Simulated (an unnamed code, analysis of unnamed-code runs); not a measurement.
**Formation energy and levels of the self-interstitial Ga_i (4-fold void) in GaN (F-43m)**

Wanted: the transition levels of a self-interstitial in GaN (F-43m), from a cell of 54 host atoms with 1 Ga put in.

Method: place-levels on PBE runs: charge-transition levels and formation energies with image-charge correction and potential alignment at the atomic sites; PAW set soft_1, in the unnamed code.

## 1. The structure

The cell holds 55 atoms: 28 Ga and 27 N. Its edges and angles: a = 9.650 Å, b = 9.650 Å, c = 9.650 Å, α = 60.0°, β = 60.0°, γ = 60.0°. It derives from GaN (space group F-43m). Nearest the centre at fractional (0.167, 0.833, 0.833): Ga55 at 0.00 Å, N18 at 1.97 Å, N36 at 1.97 Å, N6 at 1.97 Å, N14 at 1.97 Å, Ga35 at 2.27 Å, Ga23 at 2.27 Å, Ga13 at 2.27 Å.

Structure file:

```xyz
55
Lattice="0.0000 6.8233 6.8233 6.8233 0.0000 6.8233 6.8233 6.8233 0.0000" Properties=species:S:1:pos:R:3 pbc="T T T"
Ga    0.0000    0.0000    0.0000
N     1.1372    1.1372    1.1372
Ga    2.2744    2.2744    0.0000
N     3.4116    3.4116    1.1372
Ga    4.5488    4.5488    0.0000
N     5.6861    5.6861    1.1372
Ga    2.2744    0.0000    2.2744
N     3.4116    1.1372    3.4116
Ga    4.5488    2.2744    2.2744
N     5.6861    3.4116    3.4116
Ga    6.8233    4.5488    2.2744
N     7.9605    5.6861    3.4116
Ga    4.5488    0.0000    4.5488
N     5.6861    1.1372    5.6861
Ga    6.8233    2.2744    4.5488
N     7.9605    3.4116    5.6861
Ga    9.0977    4.5488    4.5488
N    10.2349    5.6861    5.6861
Ga    0.0000    2.2744    2.2744
N     1.1372    3.4116    3.4116
Ga    2.2744    4.5488    2.2744
N     3.4116    5.6861    3.4116
Ga    4.5488    6.8233    2.2744
N     5.6861    7.9605    3.4116
Ga    2.2744    2.2744    4.5488
N     3.4116    3.4116    5.6861
Ga    4.5488    4.5488    4.5488
N     5.6861    5.6861    5.6861
Ga    6.8233    6.8233    4.5488
N     7.9605    7.9605    5.6861
Ga    4.5488    2.2744    6.8233
N     5.6861    3.4116    7.9605
Ga    6.8233    4.5488    6.8233
N     7.9605    5.6861    7.9605
Ga    9.0977    6.8233    6.8233
N    10.2349    7.9605    7.9605
Ga    0.0000    4.5488    4.5488
N     1.1372    5.6861    5.6861
Ga    2.2744    6.8233    4.5488
N     3.4116    7.9605    5.6861
Ga    4.5488    9.0977    4.5488
N     5.6861   10.2349    5.6861
Ga    2.2744    4.5488    6.8233
N     3.4116    5.6861    7.9605
Ga    4.5488    6.8233    6.8233
N     5.6861    7.9605    7.9605
Ga    6.8233    9.0977    6.8233
N     7.9605   10.2349    7.9605
Ga    4.5488    4.5488    9.0977
N     5.6861    5.6861   10.2349
Ga    6.8233    6.8233    9.0977
N     7.9605    7.9605   10.2349
Ga    9.0977    9.0977    9.0977
N    10.2349   10.2349   10.2349
Ga   11.3721    6.8233    6.8233
```

Screening for the image-charge correction: ε∞ = 6.00, ε0 = 10.56, computed on the host (DFPT, PBEsol, on the r2SCAN cell), and a cell off the functional's own equilibrium shifts the ionic part.

The cell's shortest repeat is 9.6 Å.

## 2. Charge states

Levels follow from differences of total energies between charge states, each relaxed by itself.

Each atom starts 0.05 Å or so off its site in a random direction: a symmetric start keeps its symmetry, and would miss off-centre moves and Jahn–Teller distortions. Forces are taken at the zone centre alone. The cell holds 2 electrons fewer than the neutral one, with a uniform background that keeps it neutral on the whole. The electron count is odd, so at least one spin is unpaired; this run locks the moment at 1 μB.

The sampling was tested on the host first: at the k-points planned (1x1x1 Gamma-centred) its energy lies 0.147 eV an atom from the dense-mesh value, so the final energies take a denser sampling.

One of the inputs; charge, spin and start change from state to state.

Input file qp2_M1.relax_smeared/input.yaml:

```yaml
crystal:
  lattice:
    - [0.0, 2.27442012, 2.27442012]
    - [2.27442012, 0.0, 2.27442012]
    - [2.27442012, 2.27442012, 0.0]
  atoms:
    - { symbol: Ga, position: [0.0, 0.0, 0.0] }
    - { symbol: "N", position: [0.25, 0.25, 0.25] }
  supercell: [3, 3, 3]
  defects:
    - { interstitial: { symbol: Ga, position: [0.166667, 0.833333, 0.833333] } }
total_charge: 2
basis:
  ecutwfc: 420
  xc_grid: 2
hamiltonian:
  xc: pbe
  pseudopotentials: { kind: paw, paw: { folder: soft_1 } }
kpoints:
  mp_grid: { grid: [1, 1, 1] }
magnetization:
  spin_polarized: true
  initial_magnetization: 1
  spin_locking: { lock_magnetization: hard }
scf:
  occupations: { method: fermi_dirac, width: 0.01 }
  max_iter: 80
output:
  forces: true
  charged_corrections: { epsilon: 6.0, static_epsilon: 10.56 }
relax:
  f_tol: 0.01
  max_steps: 80
  random_displacement: { amplitude: 0.05, seed: 769 }
checkpoint:
  write: "../qp2_M1.relax_smeared.run"
  compress: false
  write_wavefunctions: true
  write_every: 100000
```

The run is started by

```
$ dft run input.yaml --threads 4 --pin off --max-ram 11304MiB --backend cpu --events-out ev --progress --plain --runs-dir out
```

Defect states can disperse in a cell of this size, so the energy is taken again at a 2×2×2 shifted mesh, on the relaxed structure.

The run of this state that the levels use, under PBE:

Input file qp2_M1.point/input.yaml:

```yaml
crystal:
  checkpoint: "../qp2_M1.relax_smeared.run"
  host: checkpoint
total_charge: 2
basis:
  ecutwfc: 420
  xc_grid: 2
hamiltonian:
  xc: pbe
  pseudopotentials: { kind: paw, paw: { folder: soft_1 } }
kpoints:
  mp_grid: { grid: [2, 2, 2], shift: [0.5, 0.5, 0.5] }
magnetization:
  spin_polarized: true
  initial_magnetization: 1
  spin_locking: { lock_magnetization: hard }
scf:
  occupations: { method: fermi_dirac, width: 0.01 }
  max_iter: 80
output:
  forces: true
  eigenvalues: true
  charged_corrections:
    epsilon: 6.0
    static_epsilon: 10.56
    defect_position: [0.166667, 0.833333, 0.833333]
  eigenstates: { localisation: true }
  populations: true
  efg: {}
  band_densities: [{ bands: [v1, v1] }, { bands: [c1, c1] }]
  write_density: true
  write_potential: true
  volumetric_format: npy
  elf: true
checkpoint:
  read: "../qp2_M1.relax_smeared.run"
  write: "../qp2_M1.point.run"
  compress: false
  write_wavefunctions: false
  write_every: 100000
```

Relaxations under PBE at the zone centre alone; times on 4 threads of Arm Neoverse V1, shared host:

| charge | moment (μB) | occupations | outcome | steps | largest displacement against the far atoms (Å) | time |
| --- | --- | --- | --- | --- | --- | --- |
| +2 | 1 | fermi-dirac | converged | 6 | 0.24 | 60 s |
| +3 | 0 | fermi-dirac | converged | 5 | 0.24 | 31 s |

Single points under PBE at a 2×2×2 shifted mesh; times on 4 threads of Arm Neoverse V1, shared host:

| charge | moment (μB) | occupations | outcome | time |
| --- | --- | --- | --- | --- |
| +2 | 1 | fermi-dirac | converged | 3 min |
| +3 | 0 | fermi-dirac | converged | 96 s |

Distances (Å) from Ga55 to the nearest atoms after relaxation with PBE:

| charge | moment (μB) | 1. | 2. | 3. | 4. | 5. | 6. |
| --- | --- | --- | --- | --- | --- | --- | --- |
| +2 | 1 | N 1.92 | N 1.92 | N 1.92 | N 1.92 | Ga 2.51 | Ga 2.51 |
| +3 | 0 | N 1.92 | N 1.92 | N 1.92 | N 1.92 | Ga 2.51 | Ga 2.51 |

## 3. Levels against the band edges, PBE

A charged cell interacts with its images and the background, and its potential has another zero than the host's. place-levels removes the first by a point-charge model, screened by the static dielectric constant since the ions have relaxed around the charge, and the second by comparing potentials at atoms far from the defect.

The host is a run of the defect-free crystal in the same cutoffs, grids and k-points, so that basis and sampling errors cancel in part in the differences. The host is run in a cell of 2 atoms on a matching mesh. Its band edges are searched through the zone by a band path, so the gap is smaller than, or equal to, that on the mesh. Chemical potentials are energies per atom of Ga (alpha-Ga (Cmce)), run with the same functional and cutoff.

Input file levels.point.yaml:

```yaml
host:
  run: host.point.run
states: [qp2_M1.point.run, qp3.point.run]
geometry_from:
  qp2_M1.point.run: qp2_M1.relax_smeared.run
  qp3.point.run: qp3.relax_smeared.run
chemical_potentials:
  Ga:
    energy: -3783.024464
    dataset: <sha256 of the dataset>
epsilon: 6.0
static_epsilon: 10.56
vertical:
  - { from: qp2_M1.point.run, to: qp2_M1.point_neutral.run }
  - { from: qp3.point.run, to: qp3.point_neutral.run }
```

The run is started by

```
$ dft place-levels levels.point.yaml -- --threads 4 --pin off --max-ram 11304MiB
```

Numbers of over 12 decimals in the logs are rounded to 6 here.

The log of the run:

```text
[... repeated set-up lines and file paths are left out, and long positions are rounded to six places ...]
(+3/+2) 1.541 eV above the valence edge (+1.734 eV without the band-filling correction), 0.000 eV under the conduction edge
formation energy of charge +3: +2.607 eV with the Fermi level at the valence edge
formation energy of charge +2: +4.148 eV with the Fermi level at the valence edge
vertical +2 to 0: no energy, since no alignment is typed
  the change from vertical[0].from (qp2_M1.point.run) to vertical[0].to (qp2_M1.point_neutral.run): by its potential at epsilon 6 it stands at 0.091 0.757 0.758, with an rms radius of about 4.3 Å (2.5 2.5 2.5 Å across the planes of the cell's vectors); [...]
vertical +3 to 0: no energy, since no alignment is typed
  the change from vertical[1].from (qp3.point.run) to vertical[1].to (qp3.point_neutral.run): by its potential at epsilon 6 it stands at 0.089 0.756 0.757, with an rms radius of about 4.1 Å (2.4 2.4 2.4 Å across the planes of the cell's vectors); [...]
  edges by pbe, gap 1.541 eV; the host is sampled to repeats of 19.30 Å
  the defect's cells are sampled to repeats of 19.30 Å, like sampling
  charge +3: -116341.7427 eV with its correction of +2.953 eV, at epsilon 10.56, aligned at sites: +0.2971 eV, mean over 24 atomic sites at or beyond 4.82 Å from the defect at [0.1667, 0.8333, 0.8333], with +0.000000 for the charge's moments and without [...]
  charge +2: -116330.7850 eV with its correction of +1.637 eV, at epsilon 10.56, aligned at sites: +0.3604 eV, mean over 24 atomic sites at or beyond 4.82 Å from the defect at [0.1667, 0.8333, 0.8333], with +0.000000 for the charge's moments and without [...]
  of states[1] (qp3.point.run): it parts from the run at its places by a charge that spreads by about 2.4 Å along one vector (1.4 Å or more is wide), by its potential at epsilon 6, taken for that of held ions (one typed too small widens it), where the cell [...]
  of states[0] (qp2_M1.point.run): it parts from the run at its places by a charge that spreads by about 2.5 Å along one vector (1.4 Å or more is wide), by its potential at epsilon 6, taken for that of held ions (one typed too small widens it), where the cell [...]
  of vertical[0].from (qp2_M1.point.run): its moments are held at its close (magnetization.spin_locking), by a field of 0.433 eV a Bohr magneton, and its energy and levels are of the state that this holds: a run that lets them go can end lower; [...]
  of vertical[1].from (qp3.point.run): it parts from the run at its places by a charge that spreads by about 2.4 Å along one vector (1.4 Å or more is wide), by its potential at epsilon 6, taken for that of held ions (one typed too small widens it), where the [...]
  of vertical[1].to (qp3.point_neutral.run): its moments are held at its close (magnetization.spin_locking), by a field of 0.008 eV a Bohr magneton, and its energy and levels are of the state that this holds: a run that lets them go can end lower
```

Wall time 0.29 s (4 threads of Arm Neoverse V1, shared host).

Levels between the charges placed, in eV above the valence top:

|  | gap (eV) | (+3/+2) |
| --- | --- | --- |
| PBE | 1.54 | 1.54 |

Corrections by state:

| charge | moment (μB) | image terms and alignment (eV) | band filling (eV) | ε used | over the lowest of its charge, as the program ranks them, band filling apart (eV) |
| --- | --- | --- | --- | --- | --- |
| +3 | 0.0 | 2.953 | - | 10.56 | 0.000 |
| +2 | 1.0 | 1.637 | -0.193 | 10.56 | 0.000 |

The charged structures listed were also run neutral, and place-levels reads from each pair, by the potential or the spins, how wide the charge is by which they differ; that can be the carrier of either run.

| charge | rms radius (Å) | spread where it is widest against the cell (Å) | wide from (Å) | reading |
| --- | --- | --- | --- | --- |
| +3 | 4.1 | 2.38 | 1.36 | wide |
| +2 | 4.3 | 2.50 | 1.36 | wide |

The neutral runs of these pairs need not share the spin of the lowest neutral state, and very wide values only mean spread over the cell.

From the program's caveats on the states, each cut to its opening words:

- charge +3: it parts from the run at its places by a charge that spreads by about 2.4 Å along one vector (1.4 Å or more is wide), by its potential at epsilon 6, taken for [...]
- charge +3: its alignment with the host at atomic sites is doubtful: the mean over the far sites moves by -0.1172 eV from their farther parts to their nearer, more than [...]
- charge +2 (1 μB): it parts from the run at its places by a charge that spreads by about 2.5 Å along one vector (1.4 Å or more is wide), by its potential at epsilon 6, taken for [...]
- charge +2 (1 μB): a band-filling correction moves a carrier to the host's band edge, which changes its energy by -0.193 eV
- charge +2 (1 μB): its alignment with the host at atomic sites is doubtful: the mean over the far sites moves by -0.0658 eV from their farther parts to their nearer, more than [...]
- charge +2 (1 μB): the host's ions (past the first shell or, of a walk that freed a part, those that it held) aren't shown at rest: they stand up to 0.047 Å off their sites, 1.59 [...]
- charge +2 (1 μB): its moments are held at its close (magnetization.spin_locking), by a field of 0.433 eV a Bohr magneton, and its energy and levels are of the state that this [...]

The host's formation energy from the elements is -0.436 eV per atom; it sets how far the chemical potentials can move.

Formation energies (eV), Ga-rich (Δμ(Ga) = 0.00 eV, Δμ(N) = -0.87 eV):

| charge | Fermi level at the valence top | at the conduction bottom |
| --- | --- | --- |
| +3 | 2.61 | 7.23 |
| +2 | 4.15 | 7.23 |

Formation energies (eV), N-rich (Δμ(N) = 0.00 eV, Δμ(Ga) = -0.87 eV):

| charge | Fermi level at the valence top | at the conduction bottom |
| --- | --- | --- |
| +3 | 3.48 | 8.10 |
| +2 | 5.02 | 8.10 |

## 4. Summary of results

```json
{
  "gap of the host": "1.54 eV (PBE)",
  "level (plus 3/plus 2)": "1.54 eV above the valence top, at the conduction bottom (1.73 eV above the valence top without the band-filling term)",
  "lowest of the charges placed, just above the valence top (0.02 eV)": "+3",
  "lowest of the charges placed, just below the conduction bottom (0.02 eV)": "+3",
  "lowest formation energy at mid-gap of the charges run, Ga-rich": "4.92 eV",
  "lowest formation energy at mid-gap of the charges run, N-rich": "5.79 eV"
}
```

Of the charges placed (+2 and +3), +3 is the lowest from 0.02 eV above the valence top to 0.02 eV below the conduction bottom, a gap of 1.54 eV. Charges above +3 and below +2 were not placed, so these runs say nothing of levels that involve them. States placed: +3 at 0 μB; +2 at 1 μB. Other spin states or structures, where not listed, weren't placed. The program finds carriers beyond a band edge of the host and adds a band-filling term at charge +2 (-0.19 eV); steps to such a charge show no bound level, and a defect level inside a band would be read the same way. Corrections reach 3.0 eV, so the cell is small for these charges and their levels are rough. The program doubts the alignment of potentials for at least one state, a sign that the cell is small. Keep in mind: PBE makes the gap too small and tends to spread out bound carriers; where a gas molecule sets a chemical potential or the host's formation energy, its binding is uncorrected; force components of up to 0.33 eV/Å remain in a run at the final settings.

[Logs are printed without paths, hosts, clocks, repeated set-up lines and the standing remarks that a program may print on its own settings, such as how far it seeks lower states.]

[Hosts, paths, dates, database ids (printed as entryN), source tags and the programs' standing remarks are cut or masked in the printed files.]

[Where a table of states has a column of steps, it counts the stored structures, which are thinned; the runs took as many ionic steps or more.]

[A defect's name tells the site on which it was built; relaxed atoms can leave that site.]

[For some hosts the program warned that the k-mesh of the response run may be too coarse for force constants and the static dielectric constant; such warnings are not shown here.]
